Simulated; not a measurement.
# The substitutional impurity Pb_Al in AlN (F-43m) at charge −1

One charge state (−1) of a substitutional impurity in AlN (F-43m), run in a cell of 54 host atoms with 1 Al taken out and 1 Pb put in.

Method: plane-wave PAW DFT, r2SCAN; relaxation and single points of a defect supercell at fixed charge in a uniform background.

## Step 1: The structure

The cell holds 54 atoms: 26 Al, 27 N and 1 Pb. Its edges and angles: a = 9.269 Å, b = 9.269 Å, c = 9.269 Å, α = 60.0°, β = 60.0°, γ = 60.0°. It derives from AlN (space group F-43m). Nearest the centre at fractional (0.333, 0.667, 0.667): Pb35 at 0.00 Å, N34 at 1.89 Å, N18 at 1.89 Å, N30 at 1.89 Å, N36 at 1.89 Å, Al23 at 3.09 Å, Al31 at 3.09 Å, Al21 at 3.09 Å. The cell carries charge −1.

As a file:

```xyz
54
Lattice="0.0000 6.5542 6.5542 6.5542 0.0000 6.5542 6.5542 6.5542 0.0000" Properties=species:S:1:pos:R:3 pbc="T T T"
Al    0.0000    0.0000    0.0000
N     1.0924    1.0924    1.0924
Al    2.1847    2.1847    0.0000
N     3.2771    3.2771    1.0924
Al    4.3695    4.3695    0.0000
N     5.4618    5.4618    1.0924
Al    2.1847    0.0000    2.1847
N     3.2771    1.0924    3.2771
Al    4.3695    2.1847    2.1847
N     5.4618    3.2771    3.2771
Al    6.5542    4.3695    2.1847
N     7.6466    5.4618    3.2771
Al    4.3695    0.0000    4.3695
N     5.4618    1.0924    5.4618
Al    6.5542    2.1847    4.3695
N     7.6466    3.2771    5.4618
Al    8.7389    4.3695    4.3695
N     9.8313    5.4618    5.4618
Al    0.0000    2.1847    2.1847
N     1.0924    3.2771    3.2771
Al    2.1847    4.3695    2.1847
N     3.2771    5.4618    3.2771
Al    4.3695    6.5542    2.1847
N     5.4618    7.6466    3.2771
Al    2.1847    2.1847    4.3695
N     3.2771    3.2771    5.4618
Al    4.3695    4.3695    4.3695
N     5.4618    5.4618    5.4618
Al    6.5542    6.5542    4.3695
N     7.6466    7.6466    5.4618
Al    4.3695    2.1847    6.5542
N     5.4618    3.2771    7.6466
Al    6.5542    4.3695    6.5542
N     7.6466    5.4618    7.6466
Pb    8.7389    6.5542    6.5542
N     9.8313    7.6466    7.6466
Al    0.0000    4.3695    4.3695
N     1.0924    5.4618    5.4618
Al    2.1847    6.5542    4.3695
N     3.2771    7.6466    5.4618
Al    4.3695    8.7389    4.3695
N     5.4618    9.8313    5.4618
Al    2.1847    4.3695    6.5542
N     3.2771    5.4618    7.6466
Al    4.3695    6.5542    6.5542
N     5.4618    7.6466    7.6466
Al    6.5542    8.7389    6.5542
N     7.6466    9.8313    7.6466
Al    4.3695    4.3695    8.7389
N     5.4618    5.4618    9.8313
Al    6.5542    6.5542    8.7389
N     7.6466    7.6466    9.8313
Al    8.7389    8.7389    8.7389
N     9.8313    9.8313    9.8313
```

The host's dielectric constants go in as inputs: 4.64 for the electrons alone, 8.51 with the ions, computed on the host (DFPT, PBEsol, on the r2SCAN cell), and a cell off the functional's own equilibrium shifts the ionic part.

The cell's shortest repeat is 9.3 Å.

## Step 2: Relaxation, r2SCAN

Random displacements of about 0.05 Å break the site symmetry at the start, so that the relaxation can reach a distorted minimum if there is one. Forces are taken at one point at (¼, ¼, ¼). The cell holds 1 electron more than the neutral one, with a uniform background that keeps it neutral on the whole.

qm1.relax/input.yaml reads:

```yaml
crystal:
  lattice:
    - [0.0, 2.18472995, 2.18472995]
    - [2.18472995, 0.0, 2.18472995]
    - [2.18472995, 2.18472995, 0.0]
  atoms:
    - { symbol: Al, position: [0.0, 0.0, 0.0] }
    - { symbol: "N", position: [0.25, 0.25, 0.25] }
  supercell: [3, 3, 3]
  defects: [{ substitution: { at: 34, symbol: Pb } }]
total_charge: -1
basis:
  ecutwfc: 500
  xc_grid: 2
hamiltonian:
  xc: r2scan
  pseudopotentials: { kind: paw, paw: { folder: soft_1 } }
kpoints:
  mp_grid: { grid: [1, 1, 1], shift: [0.25, 0.25, 0.25] }
scf:
  occupations: { method: fixed }
  max_iter: 100
output:
  forces: true
  charged_corrections: { epsilon: 4.64, static_epsilon: 8.51 }
relax:
  f_tol: 0.02
  max_steps: 80
  random_displacement: { amplitude: 0.05, seed: 4857 }
checkpoint:
  write: "../qm1.relax.run"
  compress: false
  write_wavefunctions: true
  write_every: 100000
```

Launch:

```bash
dft run input.yaml --threads 4 --pin off --max-ram 7536MiB --backend cpu --events-out ev --progress --plain --runs-dir out
```

Numbers of over 12 decimals in the logs are rounded to 6 here.

Output:

```text
[... repeated set-up lines and file paths are left out, and long positions are rounded to six places ...]
Engine: dft, aarch64-unknown-linux-gnu
Pseudopotentials: kind: paw
Pseudopotential: Al, paw, valence charge 3, recommended cutoff 500 eV (meta_gga), soft_1/Al.paw
Pseudopotential: N, paw, valence charge 5, recommended cutoff 500 eV (meta_gga), soft_1/N.paw
Pseudopotential: Pb, paw, valence charge 14, recommended cutoff 500 eV (meta_gga), soft_1/Pb.paw
Functional definition: r2SCAN
  parameter k0 = 0.174
  parameter k1 = 0.065
  parameter a1 = 4.9479
  exchange = r2scan_x(k0 = k0, k1 = k1, a1 = a1)
  correlation = r2scan_c
Crystal: 54 atoms, lattice volume = 563.102 Å³
Basis set: ecut = 500 eV, 14331 PW (Γ), exchange–correlation on 144×144×144 points (8 copies of the dense FFT grid, shifted against one another)
Bands: 168, of which v1, the nominal top of the filled ones, is band 114 counted from 1 (113 counted from 0)
Symmetry: 1 space group operations
k-points: 1
Non-local potential: Al, projectors of the file, l = 0: 2, l = 1: 2, l = 2: 1
Non-local potential: N, projectors of the file, l = 0: 2, l = 1: 2, l = 2: 1
Non-local potential: Pb, projectors of the file, l = 0: 2, l = 1: 2, l = 2: 2, l = 3: 1
PAW form: soft (Blöchl's): semilocal exchange-correlation on the pseudo side does not see the compensation charge
PAW frozen core: Al, regenerated for the run's functional (the file was generated under x = pbe(κ = 0.804, μ = 0.219515), c = pbe(β = 0.066725))
PAW frozen core: N, regenerated for the run's functional (the file was generated under x = pbe(κ = 0.804, μ = 0.219515), c = pbe(β = 0.066725))
PAW frozen core: Pb, regenerated for the run's functional (the file was generated under x = pbe(κ = 0.804, μ = 0.219515), c = pbe(β = 0.066725))
PAW one-centre angular grid: Al, 302 points (default); XC on 160 Gauss nodes
PAW one-centre angular grid: N, 302 points (default); XC on 160 Gauss nodes
PAW one-centre angular grid: Pb, 590 points (default); XC on 160 Gauss nodes
Initial density: superposition of atomic densities (chi_scale 0.1, normalization cell, long waves kept (reshape's long-wave potential 0.02 eV rms))
Initial wavefunctions: pseudopotential atomic-orbital guess
Functional: x = r2scan, c = r2scan; τ floored in thin density (d = 2e-4 eV/Å³)
SCF iter   1: F=—  HF=-36450.419312 eV  |F-HF|=—  |Δ(HF+E_count)|=         —  Δρ=1.34e-1  dr2=1.24e2  dr2_τ=1.49e1  ethr=3.10e-3  ⟨swp⟩=6.0  Hψ=675  notcnv=0  defer=49
preconditioner: auto → Resta (q_TF=auto, 2.347 Å⁻¹)  ε∞=3.3  [insulator: Δε(μ)=0.812 eV  Ē_g=15.593 eV  n_scr=112 (ndim 8)  ℏωp=23.6 eV  f_vac=0.000  ε∞_Penn≈3.3]
SCF iter   2: F=—  HF=-36420.372663 eV  |F-HF|=—  |Δ(HF+E_count)|=    3.00e1  Δρ=4.71e-2  dr2=8.51e0  dr2_τ=2.66e0  ethr=3.10e-3  ⟨swp⟩=4.0  Hψ=351  notcnv=0  defer=51
SCF iter   3: F=—  HF=-36422.622739 eV  |F-HF|=—  |Δ(HF+E_count)|=    2.25e0  Δρ=2.39e-2  dr2=1.98e0  dr2_τ=1.12e-1  ethr=3.10e-3  ⟨swp⟩=3.0  Hψ=304  notcnv=0  defer=51
SCF iter   4: F=—  HF=-36422.941730 eV  |F-HF|=—  |Δ(HF+E_count)|=   3.19e-1  Δρ=4.14e-3  dr2=1.05e-1  dr2_τ=1.49e-2  ethr=8.68e-4  ⟨swp⟩=4.0  Hψ=240  notcnv=0  defer=52
SCF iter   5: F=—  HF=-36422.926330 eV  |F-HF|=—  |Δ(HF+E_count)|=   1.54e-2  Δρ=1.35e-3  dr2=7.98e-3  dr2_τ=9.80e-4  ethr=4.61e-5  ⟨swp⟩=3.0  Hψ=321  notcnv=0  defer=52
SCF iter   6: F=—  HF=-36422.928003 eV  |F-HF|=—  |Δ(HF+E_count)|=   1.67e-3  Δρ=4.18e-4  dr2=1.46e-3  dr2_τ=6.66e-5  ethr=3.50e-6  ⟨swp⟩=3.0  Hψ=286  notcnv=0  defer=52
SCF iter   7: F=—  HF=-36422.928086 eV  |F-HF|=—  |Δ(HF+E_count)|=   8.30e-5  Δρ=1.42e-4  dr2=1.36e-4  dr2_τ=1.03e-5  ethr=6.40e-7  ⟨swp⟩=3.0  Hψ=236  notcnv=0  defer=52
SCF iter   8: F=—  HF=-36422.928120 eV  |F-HF|=—  |Δ(HF+E_count)|=   3.38e-5  Δρ=6.90e-5  dr2=3.33e-5  dr2_τ=3.75e-6  ethr=5.96e-8  ⟨swp⟩=3.0  Hψ=278  notcnv=0  defer=52
SCF iter   9: F=-36422.928116 eV  HF=-36422.928116 eV  |F-HF|=1.87e-7  |Δ(HF+E_count)|=   4.00e-6  Δρ=1.54e-5  dr2=1.30e-6  dr2_τ=1.35e-7  ethr=4.39e-9  ⟨swp⟩=6.0  Hψ=635  notcnv=0
SCF 1 converged in 9 iterations: F = -36422.928116 eV  dr2 = 1.30e-6
  greatest PAW one-centre occupation: 0.981 electrons in one spin orbital (limit 2), on the Pb atom at site 34 (counted from 0), in its partial waves of l = 2
relax step   1: F+E_penalty+E_count = -36422.92811582 eV  Δ(F+E_penalty+E_count) = +0.000e0 eV  max|allowed force component| = 6.624e0 eV/Å  Δτ_max = 0.0000 Å  (9 SCF iters, dr2 threshold 1.00e-5 eV, accepted)
[... the SCF cycles and remarks between the steps are left out from here to the last step ...]
relax step   2: F+E_penalty+E_count = -36427.69497561 eV  Δ(F+E_penalty+E_count) = -4.767e0 eV  max|allowed force component| = 2.353e0 eV/Å  Δτ_max = 0.1952 Å  (6 SCF iters, dr2 threshold 1.00e-4 eV, accepted)
relax step   3: F+E_penalty+E_count = -36429.53507438 eV  Δ(F+E_penalty+E_count) = -1.840e0 eV  max|allowed force component| = 4.603e-1 eV/Å  Δτ_max = 0.2000 Å  (6 SCF iters, dr2 threshold 1.00e-4 eV, accepted)
relax step   4: F+E_penalty+E_count = -36429.60762546 eV  Δ(F+E_penalty+E_count) = -7.255e-2 eV  max|allowed force component| = 1.854e-1 eV/Å  Δτ_max = 0.0265 Å  (6 SCF iters, dr2 threshold 1.32e-5 eV, accepted)
relax step   5: F+E_penalty+E_count = -36429.60181269 eV  Δ(F+E_penalty+E_count) = +5.813e-3 eV  max|allowed force component| = 3.111e-1 eV/Å  Δτ_max = 0.0813 Å  (7 SCF iters, dr2 threshold 2.15e-6 eV, rejected (line search))
relax step   6: F+E_penalty+E_count = -36429.61559091 eV  Δ(F+E_penalty+E_count) = -7.965e-3 eV  max|allowed force component| = 1.869e-1 eV/Å  Δτ_max = 0.0290 Å  (8 SCF iters, accepted)
relax step   7: F+E_penalty+E_count = -36429.62255464 eV  Δ(F+E_penalty+E_count) = -6.964e-3 eV  max|allowed force component| = 2.966e-2 eV/Å  Δτ_max = 0.0260 Å  (6 SCF iters, dr2 threshold 5.67e-6 eV, accepted)
relax step   8: F+E_penalty+E_count = -36429.62191168 eV  Δ(F+E_penalty+E_count) = +6.430e-4 eV  max|allowed force component| = 4.070e-2 eV/Å  Δτ_max = 0.0258 Å  (7 SCF iters, rejected (line search))
SCF iter   1: F=—  HF=-36429.619659 eV  |F-HF|=—  |Δ(HF+E_count)|=         —  Δρ=1.05e-3  dr2=8.18e-3  dr2_τ=1.96e-2  ethr=3.87e-5  ⟨swp⟩=6.0  Hψ=340  notcnv=0  defer=52
SCF iter   2: F=—  HF=-36429.623295 eV  |F-HF|=—  |Δ(HF+E_count)|=   3.64e-3  Δρ=4.82e-4  dr2=1.25e-3  dr2_τ=1.47e-4  ethr=3.59e-6  ⟨swp⟩=2.0  Hψ=292  notcnv=0  defer=51
SCF iter   3: F=—  HF=-36429.623119 eV  |F-HF|=—  |Δ(HF+E_count)|=   1.76e-4  Δρ=2.53e-4  dr2=3.33e-4  dr2_τ=1.91e-5  ethr=5.48e-7  ⟨swp⟩=2.0  Hψ=234  notcnv=0  defer=51
SCF iter   4: F=—  HF=-36429.623123 eV  |F-HF|=—  |Δ(HF+E_count)|=   3.82e-6  Δρ=6.12e-5  dr2=2.01e-5  dr2_τ=1.65e-6  ethr=1.46e-7  ⟨swp⟩=2.0  Hψ=234  notcnv=0  defer=50
SCF iter   5: F=—  HF=-36429.622871 eV  |F-HF|=—  |Δ(HF+E_count)|=   2.52e-4  Δρ=2.57e-5  dr2=4.09e-6  dr2_τ=2.39e-7  ethr=8.80e-9  ⟨swp⟩=2.0  Hψ=234  notcnv=0  defer=49
SCF iter   6: F=—  HF=-36429.622872 eV  |F-HF|=—  |Δ(HF+E_count)|=   9.16e-7  Δρ=6.85e-6  dr2=2.33e-7  dr2_τ=3.51e-8  ethr=1.79e-9  ⟨swp⟩=2.0  Hψ=234  notcnv=0  defer=49
SCF iter   7: F=-36429.622872 eV  HF=-36429.622872 eV  |F-HF|=6.61e-9  |Δ(HF+E_count)|=   9.88e-9  Δρ=2.59e-6  dr2=3.23e-8  dr2_τ=4.27e-9  ethr=4.39e-11  ⟨swp⟩=5.0  Hψ=484  notcnv=0
SCF 9 converged in 7 iterations: F = -36429.622872 eV  dr2 = 3.23e-8
relax step   9: F+E_penalty+E_count = -36429.62287222 eV  Δ(F+E_penalty+E_count) = -3.176e-4 eV  max|allowed force component| = 1.004e-2 eV/Å  Δτ_max = 0.0080 Å  (7 SCF iters, accepted)
NSCF: frozen V_eff on 1 k-points
the band table was solved once a step of the walk had ended and its energy, with any forces and stress, was formed, with the checks that follow a solve (957 applications of the Hamiltonian). They found nothing against the state; [...]
iter 1 solved again at ethr=1.41e-11 eV; its pass at ethr=3.10e-3 eV (dr2=3.22e-8 eV) is discarded
SCF iter   1: F=—  HF=-36429.622872 eV  |F-HF|=—  |Δ(HF+E_count)|=         —  Δρ=2.59e-6  dr2=3.23e-8  dr2_τ=4.26e-9  ethr=1.41e-11  ⟨swp⟩=1.0  Hψ=470  notcnv=0
SCF iter   2: F=-36429.622872 eV  HF=-36429.622872 eV  |F-HF|=3.94e-9  |Δ(HF+E_count)|=   2.31e-9  Δρ=1.14e-6  dr2=5.56e-9  dr2_τ=8.69e-10  ethr=1.41e-11  ⟨swp⟩=4.0  Hψ=481  notcnv=0
SCF 10 converged in 2 iterations: F = -36429.622872 eV  dr2 = 5.56e-9
NSCF: frozen V_eff on 1 k-points
the band table was solved once a step of the walk had ended and its energy, with any forces and stress, was formed, with the checks that follow a solve (667 applications of the Hamiltonian). They found nothing against the state; [...]
SCF converged after 2 iterations
Free energy (F): -36429.622872 eV
Harris-Foulkes:  -36429.622872 eV  (|F-HF|=3.94e-9)
Internal energy: -36429.622872 eV  (E = F + TS)
E sigma→0 (E₀):  -36429.622872 eV
Fermi energy:    10.586668 eV
--- Per-component energies (eV) ---
  E_band       = 350.780358
  E_kinetic    = 4578.334754
  E_local      = -6874.210854  (includes V_loc(G=0)·N_el)
  E_nonlocal   = 1481.303630
  E_hartree    = 2627.285971
  E_xc         = -2776.128708
  E_vxc        = -3326.685237  (∫ρ·V_xc dr)
  E_paw        = -26284.256145  (= ΣΔE_a)
  E_vpaw       = -942.596832  (= ΣTr[D̂ρ^β])
  E_aug_tail   = -0.000153  (compensation charges beyond the density's cutoff)
  E_vtau       = 180.062983  (kinetic-family band-sum trace: ∫τ·v_τ [+ j·A + Jᵃ·Aᵃ] dr)
  E_ewald      = -9180.555608
  E_core_change = -1.395758  (= ΣΔE_core)
  E_smearing   = -0.000000  (= −TS)
  E_closure    = -0.000000  (closes the sum)
  E_deformation_potential = -17.632056  (in the stress; not in F)
  Σ components = -36429.622872   (vs F -36429.622872, Δ=0.00e0)
--- Forces (eV/Å), atoms counted from 1 ---
  atom   1  Al     0.00019824    -0.00064603     0.00011024
  atom   2  N      0.00149678    -0.00143098    -0.00084680
  [... 2 atoms left out ...]
  atom   5  Al    -0.00108594     0.00147175     0.00019954
  [... 12 atoms left out ...]
  atom  18  N     -0.00373836     0.00149637     0.00251884
  [... 4 atoms left out ...]
  atom  23  Al    -0.00186780    -0.00159665    -0.00367130
  [... 1 atom left out ...]
  atom  25  Al    -0.00019083    -0.00177394     0.00057994
  [... 4 atoms left out ...]
  atom  30  N     -0.00058837     0.00163236    -0.00212856
  atom  31  Al    -0.00174738    -0.00239592    -0.00175490
  [... 2 atoms left out ...]
  atom  34  N     -0.00027517    -0.00158536    -0.00049133
  atom  35  Pb     0.00972277    -0.00052228     0.00428288
  atom  36  N     -0.00334148    -0.00345562    -0.00219519
  [... 16 atoms left out ...]
  atom  53  Al    -0.00171711    -0.00238127    -0.00305630
  [... 1 atom left out ...]
  max |Σ_I F_I| component: 1.47e-2 eV/Å
--- Charged-cell corrections in eV (Makov–Payne, q = -1.000 e, ε = 8.510) ---
  F (periodic)     = -36429.622872  (uncorrected; the corrections below are reported, never added to it)
  E_corr1          = +0.295917  (monopole, q²α_M/2εL)
  F Makov-Payne    = -36429.326956  (F + E_corr1; no measured alignment; for a localised charge, not one spread in a band: unchecked)
  no potential alignment in this run, which stands beside a crystal: run the host's input off dft write-host-input, and read the two finished runs by dft place-levels (neither reads a slab, a wire or a sheet, whose cell leaves a vacuum)
--- Band table (eV) ---
  k-point 0: bands = ["-8.5776", "-8.0600", "-7.9680", "-7.9666", [... 160 left out ...] "18.6675", "19.0063", "19.0506", "19.0506"]
--- Relaxed structure (9 steps of the walk, 7 accepted, 0 SCFs on fresh bases) ---
  F+E_penalty+E_count = -36429.62287222 eV   max|allowed force component| = 1.004e-2 eV/Å
  atoms:
    - { symbol: Al, position: [-0.000753, -0.001049, -0.000582] }
    - { symbol: N, position: [0.082709, 0.082865, 0.083344] }
    [... 2 atoms left out ...]
    - { symbol: Al, position: [-0.007362, 0.002979, 0.668190] }
    [... 12 atoms left out ...]
    - { symbol: N, position: [0.030997, 0.767607, 0.768089] }
    [... 4 atoms left out ...]
    - { symbol: Al, position: [0.333255, 0.002136, 0.667269] }
    [... 1 atom left out ...]
    - { symbol: Al, position: [0.334156, 0.326231, 0.003434] }
    [... 4 atoms left out ...]
    - { symbol: N, position: [0.434008, 0.364712, 0.768015] }
    - { symbol: Al, position: [0.333250, 0.666803, 0.002603] }
    [... 2 atoms left out ...]
    - { symbol: N, position: [0.434005, 0.767540, 0.365193] }
    - { symbol: Pb, position: [0.330428, 0.664012, 0.664528] }
    - { symbol: N, position: [0.430037, 0.763591, 0.764066] }
    [... 16 atoms left out ...]
    - { symbol: Al, position: [0.668571, 0.666812, 0.667273] }
    [... 1 atom left out ...]
```

The job ended after 81 s (4 threads of Arm Neoverse V1, shared host; peak memory 1.2 GiB; 5.2 min of CPU time).

Relaxation path:

```csv
step,energy less that of the first step (eV),largest force component (eV/Å)
1,0.0000,6.6238
2,-4.7669,2.3532
3,-6.6070,0.4603
4,-6.6795,0.1854
5,-6.6737,0.3111
6,-6.6875,0.1869
7,-6.6944,0.0297
8,-6.6938,0.0407
9,-6.6948,0.0100
```

Relaxation steps 5, 8 were tried and not accepted.

The atoms that moved most (Å, from the sites as typed, ahead of the random displacement, the mean shift of all atoms taken out):

```csv
atom,dx,dy,dz,length
N18,0.239,-0.218,-0.218,0.390
N30,-0.217,0.238,-0.217,0.389
N34,-0.217,-0.217,0.238,0.389
N36,0.186,0.187,0.187,0.323
Al5,0.035,-0.032,-0.019,0.051
Al13,0.035,-0.019,-0.032,0.051
Al25,-0.019,0.035,-0.031,0.050
Al21,-0.019,-0.031,0.035,0.050
```

The largest force component ends at 0.0100 eV/Å, within the tolerance of 0.02 eV/Å. The energy fell by 6.69 eV, counted from the randomly displaced start.

Neighbours of Pb35 at the end:

```csv
atom,distance (Å)
N36,2.261
N30,2.266
N34,2.266
N18,2.267
Al29,3.089
Al17,3.089
Al33,3.089
Al25,3.136
Al13,3.136
Al47,3.137
Al5,3.137
Al21,3.137
Al51,3.137
Al31,3.160
Al23,3.160
Al53,3.160
```

(Part 1 of 2 ends here.)

[Logs are printed without paths, hosts, clocks, repeated set-up lines and the standing remarks that a program may print on its own settings, such as how far it seeks lower states.]

[Hosts, paths, dates, database ids (printed as entryN), source tags and the programs' standing remarks are cut or masked in the printed files.]

[A defect's name tells the site on which it was built; relaxed atoms can leave that site.]

[For some hosts the program warned that the k-mesh of the response run may be too coarse for force constants and the static dielectric constant; such warnings are not shown here.]
